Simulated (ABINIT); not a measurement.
# TlBr (Pm-3m): a self-consistent loop beyond G0W0, cycle by cycle, part 3 of 3

Aim: iterate the self-energy on TlBr (Pm-3m) and follow the gap from cycle to cycle.

ABINIT 10.8.3; PBE and many-body steps on it, plane waves. Known limits of the many-body steps: not at the basis limit; exchange with frozen shells missing; no spin-orbit coupling; coarse k mesh.

So far. Step 10 (evGW, cycle 1): Against G0W0 in ABINIT (2×2×2 mesh, 51 bands, screening to 106.1 eV, Godby-Needs plasmon pole), the gap moves by +0.221 eV. Step 13 (evGW, cycle 2): Against the cycle before, the gap moves by +0.027 eV.

## (15) Screening, 2×2×2 mesh, 51 bands, screening to 106.1 eV

This step: RPA screening on PBE from quasiparticle energies, plane waves, norm-conserving pseudopotentials.

Input file run.abi:

```
acell 3*1.0 Angstrom
rprim 
  3.980000000000 0.000000000000 0.000000000000
  0.000000000000 3.980000000000 0.000000000000
  0.000000000000 0.000000000000 3.980000000000
ntypat 2
znucl 81 35
natom 2
typat 1 2
xred 
  0.000000000000 0.000000000000 0.000000000000
  0.500000000000 0.500000000000 0.500000000000
pp_dirpath "pseudos"
pseudos "Tl.upf, Br.upf"
ecut 27
ngkpt 2 2 2
nshiftk 1
shiftk 0 0 0
kptopt 1
chksymbreak 0
istwfk *1
occopt 1
irdwfk 1
optdriver 3
nband 51
ecuteps 3.9
inclvkb 2
awtr 1
symchi 1
irdqps 1
gwcalctyp 10
nqptdm 3
qptdm 
  0.5000000000 0.0000000000 0.0000000000
  0.5000000000 0.5000000000 0.0000000000
  0.5000000000 0.5000000000 0.5000000000
indata_prefix "in"
outdata_prefix "out"
tmpdata_prefix "tmp"
```

Input file mrgscr.stdin:

```
2
merged
q0_SCR
out_SCR
1
```

Command:

```sh
OMP_NUM_THREADS=1 mpirun -n 4 abinit run.abi > log; mrgscr < mrgscr.stdin
```

Numbers of over 12 decimals in the logs are rounded to 6 here.

What it wrote:

```text
.Version 10.8.3 of ABINIT. v10.8.2 released Aug 2026.

 Symmetries : space group Pm -3 m (#221); Bravais cP (primitive cubic)
[... echo of the input left out ...]
== DATASET  1 ==================================================================
-   mpi_nproc: 4, omp_nthreads: 1 (-1 if OMP is not activated)

--- !DatasetInfo
iteration_state: {dtset: 1, }
dimensions: {natom: 2, nkpt: 4, mband: 51, nsppol: 1, nspinor: 1, nspden: 1, mpw: 2897, }
cutoff_energies: {ecut:  27.0, pawecutdg:  -1.0, }
[...]
q-point number  1        q = ( 0.500000, 0.000000, 0.000000) [r.l.u.]
--------------------------------------------------------------------------------
[... chi0 elements left out ...]
  Average fulfillment of the sum rule on Im[epsilon] for q-point    2 :     81.33  [%]

--------------------------------------------------------------------------------
  q-point number  2        q = ( 0.500000, 0.500000, 0.000000) [r.l.u.]
--------------------------------------------------------------------------------
[... chi0 elements left out ...]
  Average fulfillment of the sum rule on Im[epsilon] for q-point    3 :     73.89  [%]

 [... 1 further q-points ...]
```

It took 2.8 s on 4 MPI ranks of Arm Neoverse V1, shared host; peak memory 0.1 GiB.

Numbers from this step:

- plasma frequency: 20.91 eV
- plane waves in the screening matrix: 171

This screening reads the quasiparticle levels of the cycle before.

## (16) evGW, cycle 3

This step: evGW on PBE, plane waves, norm-conserving pseudopotentials.

run.abi, as its differences from that of step 15:

```diff
@@ -23,12 +23,10 @@
 irdwfk 1
-optdriver 3
+optdriver 4
 nband 51
-ecuteps 3.9
-inclvkb 2
-awtr 1
-symchi 1
-irdqps 1
 gwcalctyp 10
-nqptdm 3
-qptdm 
+ecutsigx 27
+symsigma 1
+nkptgw 4
+kptgw 
+  0.0000000000 0.0000000000 0.0000000000
   0.5000000000 0.0000000000 0.0000000000
@@ -36,2 +34,11 @@
   0.5000000000 0.5000000000 0.5000000000
+bdgw 
+  1 22
+  1 22
+  1 22
+  1 22
+ecuteps 3.9
+irdscr 1
+ppmodel 1
+irdqps 1
 indata_prefix "in"
```

Command:

```sh
OMP_NUM_THREADS=1 mpirun -n 4 abinit run.abi > log
```

What it wrote:

```text
.Version 10.8.3 of ABINIT. v10.8.2 released Aug 2026.

 Symmetries : space group Pm -3 m (#221); Bravais cP (primitive cubic)
[... echo of the input left out ...]
== DATASET  1 ==================================================================
-   mpi_nproc: 4, omp_nthreads: 1 (-1 if OMP is not activated)

--- !DatasetInfo
iteration_state: {dtset: 1, }
dimensions: {natom: 2, nkpt: 4, mband: 51, nsppol: 1, nspinor: 1, nspden: 1, mpw: 2897, }
cutoff_energies: {ecut:  27.0, pawecutdg:  -1.0, }
[...]
.  kptgw no:  2; Maximum DeltaE = (  -0.046   0.002) for band index: 22
.  kptgw no:  3; Maximum DeltaE = (  -0.338  -0.227) for band index:  1
.  kptgw no:  4; Maximum DeltaE = (  -0.779  -0.009) for band index:  1

== END DATASET(S) ==============================================================
================================================================================

 -outvars: echo values of variables after computation  --------
           etotal      0.0000000000E+00
            nband          51
             nkpt           4
          spgroup         221
 [... the other variables as echoed above ...]

 Calculation completed.
```

It took 12 s on 4 MPI ranks; peak memory 0.7 GiB.

Numbers from this step:

| Property | Result |
| --- | --- |
| quasiparticle gap on the mesh | 2.571 eV |
| gap of the density functional on the mesh | 1.863 eV |
| k of the valence top | 0.5, 0, 0 |
| k of the conduction bottom | 0.5, 0, 0 |
| least direct quasiparticle gap on the computed points | 2.571 eV |

Against the cycle before, the gap moves by −0.006 eV.

## (17) The runs together

Times are wall times on 4 MPI ranks of Arm Neoverse V1, shared host, good to a factor of about two. A run's time includes the screening step that it read.

| run | mesh | bands | screening cutoff (eV) | DFT gap (eV) | gap on the mesh (eV) | direct (eV) | ε∞ used | time |
| --- | --- | --- | --- | --- | --- | --- | --- | --- |
| G0W0 | 2×2×2 | 51 | 106.1 | 1.863 | 2.329 | 2.329 | 15.97 | 6.9 s |
| evGW0, cycle 1 | 2×2×2 | 51 | 106.1 | 1.863 | 2.443 | 2.443 | 15.97 | 15 s |
| evGW0, cycle 2 | 2×2×2 | 51 | 106.1 | 1.863 | 2.405 | 2.405 | 15.97 | 15 s |
| evGW0, cycle 3 | 2×2×2 | 51 | 106.1 | 1.863 | 2.411 | 2.411 | 15.97 | 15 s |
| evGW, cycle 1 | 2×2×2 | 51 | 106.1 | 1.863 | 2.550 | 2.550 | 13.02 | 18 s |
| evGW, cycle 2 | 2×2×2 | 51 | 106.1 | 1.863 | 2.577 | 2.577 | 12.49 | 18 s |
| evGW, cycle 3 | 2×2×2 | 51 | 106.1 | 1.863 | 2.571 | 2.571 | 12.46 | 18 s |

## (18) Outcome

| Property | Result |
| --- | --- |
| G0W0 | 2.329 eV |
| evGW0, cycle 1 | 2.443 eV |
| evGW0, cycle 2 | 2.405 eV |
| evGW0, cycle 3 | 2.411 eV |
| evGW, cycle 1 | 2.550 eV |
| evGW, cycle 2 | 2.577 eV |
| evGW, cycle 3 | 2.571 eV |
| known limits | not at the basis limit; exchange with frozen shells missing; no spin-orbit coupling; coarse k mesh |

What this shows: Only the bands that the input lists are updated; the others, empty or deep, keep the functional's energies or take a rigid shift. The evGW loop starts from the last levels of evGW0, so its cycles and time come on top of those. evGW0 ends at 2.41 eV, +0.08 eV from G0W0, after 3 cycles that took 36 s beside the first screening; the last moved the gap by 0.006 eV. evGW ends at 2.57 eV, +0.24 eV from G0W0, after 3 cycles that took 53 s beside the first screening; the last moved the gap by 0.006 eV. The first cycle of evGW0 takes the full correction, without the factor Z, so it overshoots the one-shot value. Bands and cutoff are finite, so the gap is not at the basis limit. The miss can reach some tenths of an eV and take either sign; the mesh is an error of its own. The 2×2×2 mesh is coarse for this cell, which bears on the long-range parts of exchange and screening. Where an edge is built on 6p states of lead, bismuth or thallium, scalar-relativistic gaps usually stand too wide, by a few tenths to over one eV. The norm-conserving file of at least one element keeps a d shell over frozen s and p shells of the same row. Exchange with those shells is missing from the self-energy, an error of 0.3 to 0.9 eV in cases checked, whose sign depends on which edge lies on those atoms. In the updated screening the q = 0 part is built from Kohn-Sham bands under a rigid shift, the other q from the quasiparticle levels. The many-body steps are scalar-relativistic: spin-orbit coupling is not in them.

[Paths, hosts, dates, memory and timing lines, banners, echoed tables and standing remarks are left out of the program output.]

[Logs are printed without paths, hosts, clocks, repeated set-up lines and the standing remarks that a program may print on its own settings, such as how far it seeks lower states.]

[Runs of the session that timed out or met a known fault of the program may be left out.]

[Hosts, paths, dates, database ids (printed as entryN), source tags and the programs' standing remarks are cut or masked in the printed files.]

[G0W0 gaps are taken among the corrected bands and points alone; a level outside them can change the order at an edge.]

[Where the unnamed code stands beside ABINIT at settings called matched, ABINIT's density can come from a denser mesh and the files from another edition; pairs whose starting gaps differed by over 0.03 eV were left out, so agreement reads better than it is.]
